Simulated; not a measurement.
```yaml
crystal:
  lattice:
    - [5.0444499, 0.0, 0.0]
    - [-2.5222249, 4.3686218, 0.0]
    - [0.0, 0.0, 8.1153105]
  atoms:
    - { symbol: Sr, position: [0.0, 0.0, 0.75] }
    - { symbol: Sr, position: [0.0, 0.0, 0.25] }
    - { symbol: In, position: [0.33333333, 0.66666667, 0.95348838] }
    - { symbol: In, position: [0.66666667, 0.33333333, 0.45348838] }
    - { symbol: In, position: [0.33333333, 0.66666667, 0.54651162] }
    - { symbol: In, position: [0.66666667, 0.33333333, 0.04651162] }
basis:
  ecutwfc: 420
  xc_grid: 2
hamiltonian:
  xc: pbesol
  pseudopotentials: { kind: paw, paw: { folder: soft_1 }, xc_functional: pbe }
kpoints:
  mp_grid: { grid: [9, 9, 5] }
scf:
  occupations: { method: fermi_dirac, width: 0.05 }
  max_iter: 150
output:
  forces: true
  stress: true
relax:
  f_tol: 0.01
  max_steps: 60
  cell: {}
checkpoint:
  write: "../pbesol.run"
  compress: false
  write_wavefunctions: false
  write_every: 100000
# title: SrIn2 (P6_3/mmc): relaxation for a chemical potential
# method: plane-wave PAW DFT, PBEsol; relaxation of a reference phase for chemical potentials; PAW set soft_1
# program: unnamed code
# settings: cutoff 420 eV, 9×9×5 k-mesh, smearing width 0.05 eV, PAW set soft 1
# cost: 1 run, 30 s in all on 4 threads of Arm Neoverse N1, shared host (the runs of this entry)
# formation energy from Sr (fcc) and In (body-centred tetragonal): -0.512 eV/atom
# volume per atom, start and end: 29.81 and 28.64 Å³
# cell vectors at the end, lengths: 5.000, 5.000, 7.938 Å
```

Wall times in the study that this comes from, which may hold more runs than are used here (cell relaxation, PBEsol, 1 atom, cutoff 420 eV), all on 2 threads of Arm Neoverse V2, shared host:

| formula | k-mesh | wall time |
| --- | --- | --- |
| In | 17×17×17 | 18 s |
| Sr | 11×11×11 | 4.9 s |

[Logs are printed without paths, hosts, clocks, repeated set-up lines and the standing remarks that a program may print on its own settings, such as how far it seeks lower states.]

[Hosts, paths, dates, database ids (printed as entryN), source tags and the programs' standing remarks are cut or masked in the printed files.]
